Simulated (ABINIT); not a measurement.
## InAs (F-43m): zone-centre phonons

Aim: the zone-centre modes of InAs (F-43m).

Program: ABINIT 10.8.3. Level of theory: DFT LDA, scalar-relativistic, plane waves, PseudoDojo norm-conserving pseudopotentials. Results are calculated unless marked as measured.

The database entry behind the starting cell differs from later determinations by our own check (about 0.4 % short), so it need not match the best structure at ambient conditions.

## Step 1: Set-up

It takes space group F-43m (No. 216, cubic). Conventional cell: a = 6.036 Å, b = 6.036 Å, c = 6.036 Å, α = 90.00°, β = 90.00°, γ = 90.00°. In has 4 As at 2.61 Å nearest. Nearest to As lie 4 In at 2.61 Å. Farther neighbours are not listed.

## Step 2: A first look

A first run with smearing and empty bands tells whether the crystal has a gap, which decides between fixed occupations and smearing later on.

probe.abi

```
# ground state
tolvrs 1.0d-08
prtden 1
prtwf 1

# basis, mesh and filling
ecut 34.0
ngkpt 6 6 6
nshiftk 1
shiftk 0.0 0.0 0.0
istwfk *1
occopt 7
tsmear 0.005
nband 21
nstep 100
diemac 9.0
prtebands 0
prtgsr 0

# cell and atoms
acell 8.065533518 8.065533518 8.065533518
rprim 
    -0.7071067812 0.0 0.7071067812
    0.0 0.7071067812 0.7071067812
    -0.7071067812 0.7071067812 0.0
ntypat 2
znucl 49 33
natom 2
typat 1 2
xred 
    0.0 0.0 0.0
    0.25 0.25 0.25
pp_dirpath "./pseudo"
pseudos "In.upf, As.upf"
```

The run is started by

```bash
OMP_NUM_THREADS=1 mpirun -n 8 abinit probe.abi > probe.log
```

Numbers of over 12 decimals in the logs are rounded to 6 here.

probe.abo, the main output file:

```text
[banners, grids, parts of the stress and lines that vanish by symmetry left out]
- input  file    -> probe.abi
- output file    -> probe.abo
- root for input  files -> probei
[...]
Symmetries : space group F-4 3 m (#216); Bravais cF (face-center cubic)
[...]
mpw =        3545          nfft =       91125          nkpt =          16
[...]
== DATASET  1 ==================================================================
[...]
cutoff_energies: {ecut:  34.0, pawecutdg:  -1.0, }
[...]
ETOT  1  -171.42417155081    -1.714E+02 6.700E-01 7.148E+01
 ETOT  2  -172.22843171291    -8.043E-01 3.422E-02 7.451E+00
 ETOT  3  -172.23013988725    -1.708E-03 2.660E-03 1.904E-01
 ETOT  4  -172.23015655078    -1.666E-05 1.841E-03 7.509E-03
 ETOT  5  -172.23015742665    -8.759E-07 3.498E-03 2.274E-03
 ETOT  6  -172.23015778983    -3.632E-07 5.531E-04 1.946E-04
 ETOT  7  -172.23015783421    -4.438E-08 1.368E-03 3.440E-06
 ETOT  8  -172.23015783488    -6.689E-10 3.915E-04 1.010E-07
 ETOT  9  -172.23015783490    -1.322E-11 5.655E-04 3.941E-09
 At SCF step    9       vres2   =  3.94E-09 < tolvrs=  1.00E-08 =>converged.
[...]
sigma(1 1)=  3.01144323E-04  sigma(3 2)=  0.00000000E+00
  sigma(2 2)=  3.01144323E-04  sigma(3 1)=  0.00000000E+00
  sigma(3 3)=  3.01144323E-04  sigma(2 1)=  0.00000000E+00
[...]
convergence: {deltae: -1.322E-11, res2:  3.941E-09, residm:  5.655E-04, diffor: null, }
etotal    :  -1.72230158E+02
[...]
sigma(1 1)=  3.01144323E-04  sigma(3 2)=  0.00000000E+00
  sigma(2 2)=  3.01144323E-04  sigma(3 1)=  0.00000000E+00
  sigma(3 3)=  3.01144323E-04  sigma(2 1)=  0.00000000E+00
[...]
- sigma(1 1)=  8.85997188E+00  sigma(3 2)=  0.00000000E+00
- sigma(2 2)=  8.85997188E+00  sigma(3 1)=  0.00000000E+00
- sigma(3 3)=  8.85997188E+00  sigma(2 1)=  0.00000000E+00
[...]
fcart      1.8442554168E-31  2.7663831251E-31  9.2212770838E-32
           strten      3.0114432334E-04  3.0114432334E-04  3.0114432334E-04
================================================================================

[key lines of the parts left out:]
pressure_GPa:  -8.8600E+00
```

The job ended after 7.3 s (8 MPI ranks of Arm Neoverse V2, shared host).

Numbers from this step:

- volume per atom: 27.49 Å³
- pressure: -8.860 GPa
- gap on the k-mesh: 0 eV

No gap opens on this mesh, so smearing is kept; the printed pressure holds the stress of the finite basis too.

## Step 3: Relaxation

The harmonic expansion needs vanishing forces, and a free crystal bears no stress, so cell and atoms are brought to rest. Stress is more sensitive to the basis than forces are: the last 3 Ha under the cutoff are smoothed with ecutsm, and the cutoff is raised above that of the later runs.

relax.abi

```
# relaxation
ionmov 2
optcell 2
dilatmx 1.08
ntime 40
tolmxf 1.0d-05
tolvrs 1.0d-14
prtwf 0
prtden 0
chksymtnons 0

# basis, mesh and filling
ecut 42.0
ecutsm 3.0
ngkpt 10 10 10
nshiftk 1
shiftk 0.0 0.0 0.0
istwfk *1
occopt 7
tsmear 0.01
nband 21
nstep 100
diemac 1000000.0
prtebands 0
prtgsr 0

# cell and atoms
acell 8.065533518 8.065533518 8.065533518
rprim 
    -0.7071067812 0.0 0.7071067812
    0.0 0.7071067812 0.7071067812
    -0.7071067812 0.7071067812 0.0
ntypat 2
znucl 49 33
natom 2
typat 1 2
xred 
    0.0 0.0 0.0
    0.25 0.25 0.25
pp_dirpath "./pseudo"
pseudos "In.upf, As.upf"
```

The run is started by

```bash
OMP_NUM_THREADS=1 mpirun -n 8 abinit relax.abi > relax.log
```

relax.abo, the main output file:

```text
[banners, grids, parts of the stress and lines that vanish by symmetry left out]
- input  file    -> relax.abi
- output file    -> relax.abo
- root for input  files -> relaxi
[...]
Symmetries : space group F-4 3 m (#216); Bravais cF (face-center cubic)
[...]
mpw =        6116          nfft =      157464          nkpt =          47
[...]
== DATASET  1 ==================================================================
[...]
cutoff_energies: {ecut:  42.0, pawecutdg:  -1.0, }
[...]
ETOT  1  -171.39806981327    -1.714E+02 7.190E-01 9.495E+01
 ETOT  2  -172.23611676216    -8.380E-01 5.806E-02 1.552E+01
 ETOT  3  -172.23843476858    -2.318E-03 5.839E-03 5.510E-01
 ETOT  4  -172.23847332321    -3.855E-05 4.267E-03 2.642E-02
 ETOT  5  -172.23847520405    -1.881E-06 2.556E-03 5.791E-03
[...]
At SCF step   13       vres2   =  4.16E-15 < tolvrs=  1.00E-14 =>converged.
[...]
sigma(1 1)=  1.25535684E-05  sigma(3 2)=  0.00000000E+00
  sigma(2 2)=  1.25535684E-05  sigma(3 1)=  0.00000000E+00
  sigma(3 3)=  1.25535684E-05  sigma(2 1)=  0.00000000E+00
[...]
convergence: {deltae:  1.285E-11, res2:  4.157E-15, residm:  2.111E-04, diffor: null, }
etotal    :  -1.72238476E+02
[...]
ETOT  1  -172.23842969586    -1.722E+02 7.692E-04 8.774E-01
[...]
At SCF step   12       vres2   =  2.01E-16 < tolvrs=  1.00E-14 =>converged.
[...]
sigma(1 1)=  1.03007186E-05  sigma(3 2)=  0.00000000E+00
  sigma(2 2)=  1.03007186E-05  sigma(3 1)=  0.00000000E+00
  sigma(3 3)=  1.03007186E-05  sigma(2 1)=  0.00000000E+00
[...]
convergence: {deltae: -3.837E-12, res2:  2.011E-16, residm:  5.466E-05, diffor: null, }
etotal    :  -1.72238480E+02
[...]
ETOT  1  -172.23745176825    -1.722E+02 7.660E-03 1.802E+01
[...]
At SCF step   12       vres2   =  5.11E-15 < tolvrs=  1.00E-14 =>converged.
[...]
sigma(1 1)= -1.01044532E-07  sigma(3 2)=  0.00000000E+00
  sigma(2 2)= -1.01044532E-07  sigma(3 1)=  0.00000000E+00
  sigma(3 3)= -1.01044532E-07  sigma(2 1)=  0.00000000E+00
[...]
convergence: {deltae: -2.746E-11, res2:  5.106E-15, residm:  4.402E-06, diffor: null, }
etotal    :  -1.72238490E+02
[...]
ETOT  1  -172.23849013673    -1.722E+02 2.737E-06 1.700E-03
[...]
ETOT  8  -172.23849023476     1.108E-12 8.168E-07 7.365E-14
 ETOT  9  -172.23849023477    -1.251E-11 3.222E-07 2.328E-15
 At SCF step    9       vres2   =  2.33E-15 < tolvrs=  1.00E-14 =>converged.
[...]
sigma(1 1)=  8.06592312E-10  sigma(3 2)=  0.00000000E+00
  sigma(2 2)=  8.06592310E-10  sigma(3 1)=  0.00000000E+00
  sigma(3 3)=  8.06592312E-10  sigma(2 1)=  0.00000000E+00
[...]
convergence: {deltae: -1.251E-11, res2:  2.328E-15, residm:  3.222E-07, diffor: null, }
etotal    :  -1.72238490E+02
[...]
At Broyd/MD step   4, gradients are converged :
[...]
sigma(1 1)=  8.06592312E-10  sigma(3 2)=  0.00000000E+00
  sigma(2 2)=  8.06592310E-10  sigma(3 1)=  0.00000000E+00
  sigma(3 3)=  8.06592312E-10  sigma(2 1)=  0.00000000E+00
[...]
- sigma(1 1)=  2.37307651E-05  sigma(3 2)=  0.00000000E+00
- sigma(2 2)=  2.37307651E-05  sigma(3 1)=  0.00000000E+00
- sigma(3 3)=  2.37307651E-05  sigma(2 1)=  0.00000000E+00
[...]
fcart     -0.0000000000E+00 -0.0000000000E+00 -0.0000000000E+00
           strten      8.0659231204E-10  8.0659231030E-10  8.0659231204E-10
================================================================================

[key lines of the parts left out:]
pressure_GPa:  -2.3731E-05
Total energy (etotal) [Ha]= -1.72238490234768E+02
```

Run time: 2 min. Hardware: 8 MPI ranks; 16 min of CPU time.

The steps of the relaxation:

| step | energy less that of the first step (eV) | largest force (eV/Å) | volume (Å³) |
| --- | --- | --- | --- |
| 1 | 0.0000 | 0.0000 | 54.98 |
| 2 | -0.0001 | 0.0000 | 54.92 |
| 3 | -0.0004 | 0.0000 | 54.63 |
| 4 | -0.0004 | 0.0000 | 54.64 |

```
conventional cell, symmetrised  before  after  change
                         a (Å)   6.036  6.023  -0.2 %
                         b (Å)   6.036  6.023  -0.2 %
                         c (Å)   6.036  6.023  -0.2 %
              volume (Å³/atom)   27.49  27.32  -0.6 %
```

Final coordinates:

```
In As
1.0
    -3.01175    0.00000    3.01175
     0.00000    3.01175    3.01175
    -3.01175    3.01175    0.00000
In As
1 1
Direct
  0.00000 0.00000 0.00000
  0.25000 0.25000 0.25000
```

Numbers from this step:

| Property | Result |
| --- | --- |
| volume per atom | 27.32 Å³ |
| pressure | -2.37e-5 GPa |

The volume changes by -0.6 % in this run and stands -0.6 % from the first cell.

## Step 4: Self-consistent run for the response

The response is built on these wavefunctions, so the potential is converged far more tightly than an energy would need. Smearing stays on, as the first look found no gap above 0.3 eV.

gs.abi

```
# ground state
tolvrs 1.0d-16
prtden 1
prtwf 1

# basis, mesh and filling
ecut 34.0
ngkpt 12 12 12
nshiftk 1
shiftk 0.0 0.0 0.0
istwfk *1
occopt 7
tsmear 0.01
nband 21
nstep 100
diemac 1000000.0
prtebands 0
prtgsr 0

# cell and atoms
acell 8.048827781 8.048827781 8.048827781
rprim 
    -0.7071067812 0.0 0.7071067812
    0.0 0.7071067812 0.7071067812
    -0.7071067812 0.7071067812 0.0
ntypat 2
znucl 49 33
natom 2
typat 1 2
xred 
    0.0 0.0 0.0
    0.25 0.25 0.25
pp_dirpath "./pseudo"
pseudos "In.upf, As.upf"
```

The run is started by

```bash
OMP_NUM_THREADS=1 mpirun -n 8 abinit gs.abi > gs.log
```

gs.abo, the main output file:

```text
[banners, grids, parts of the stress and lines that vanish by symmetry left out]
- input  file    -> gs.abi
- output file    -> gs.abo
- root for input  files -> gsi
[...]
Symmetries : space group F-4 3 m (#216); Bravais cF (face-center cubic)
[...]
mpw =        3523          nfft =       91125          nkpt =          72
[...]
== DATASET  1 ==================================================================
[...]
cutoff_energies: {ecut:  34.0, pawecutdg:  -1.0, }
[...]
ETOT  1  -171.36701138716    -1.714E+02 6.671E-01 5.697E+01
 ETOT  2  -172.22897841607    -8.620E-01 3.347E-02 7.363E+00
 ETOT  3  -172.23088978433    -1.911E-03 1.476E-02 4.043E-01
 ETOT  4  -172.23094583593    -5.605E-05 8.077E-03 1.449E-02
 ETOT  5  -172.23094764169    -1.806E-06 7.305E-03 2.908E-03
[...]
ETOT 14  -172.23094804041    -5.855E-12 8.967E-05 4.557E-16
 ETOT 15  -172.23094804040     1.236E-11 3.961E-05 2.357E-17
 At SCF step   15       vres2   =  2.36E-17 < tolvrs=  1.00E-16 =>converged.
[...]
sigma(1 1)=  2.91956536E-04  sigma(3 2)=  0.00000000E+00
  sigma(2 2)=  2.91956536E-04  sigma(3 1)=  0.00000000E+00
  sigma(3 3)=  2.91956536E-04  sigma(2 1)=  0.00000000E+00
[...]
convergence: {deltae:  1.236E-11, res2:  2.357E-17, residm:  3.961E-05, diffor: null, }
etotal    :  -1.72230948E+02
[...]
sigma(1 1)=  2.91956536E-04  sigma(3 2)=  0.00000000E+00
  sigma(2 2)=  2.91956536E-04  sigma(3 1)=  0.00000000E+00
  sigma(3 3)=  2.91956536E-04  sigma(2 1)=  0.00000000E+00
[...]
- sigma(1 1)=  8.58965784E+00  sigma(3 2)=  0.00000000E+00
- sigma(2 2)=  8.58965784E+00  sigma(3 1)=  0.00000000E+00
- sigma(3 3)=  8.58965784E+00  sigma(2 1)=  0.00000000E+00
[...]
fcart      9.2404162968E-32  2.7721248890E-31 -9.2404162968E-32
           strten      2.9195653564E-04  2.9195653564E-04  2.9195653564E-04
================================================================================

[key lines of the parts left out:]
pressure_GPa:  -8.5897E+00
```

It took 37 s on 8 MPI ranks.

This step gave:

- pressure: -8.590 GPa

The cell stands at -8.6 GPa: the relaxation ran with a smoothed and higher cutoff and on another k mesh. A stress of this size shows a cutoff too low for these files.

(Continued in part 2 of 3.)

[Host names and launcher messages were left out of these logs when they were recorded.]

[Logs are printed without paths, hosts, clocks, repeated set-up lines and the standing remarks that a program may print on its own settings, such as how far it seeks lower states.]

[Hosts, paths, dates, database ids (printed as entryN), source tags and the programs' standing remarks are cut or masked in the printed files.]
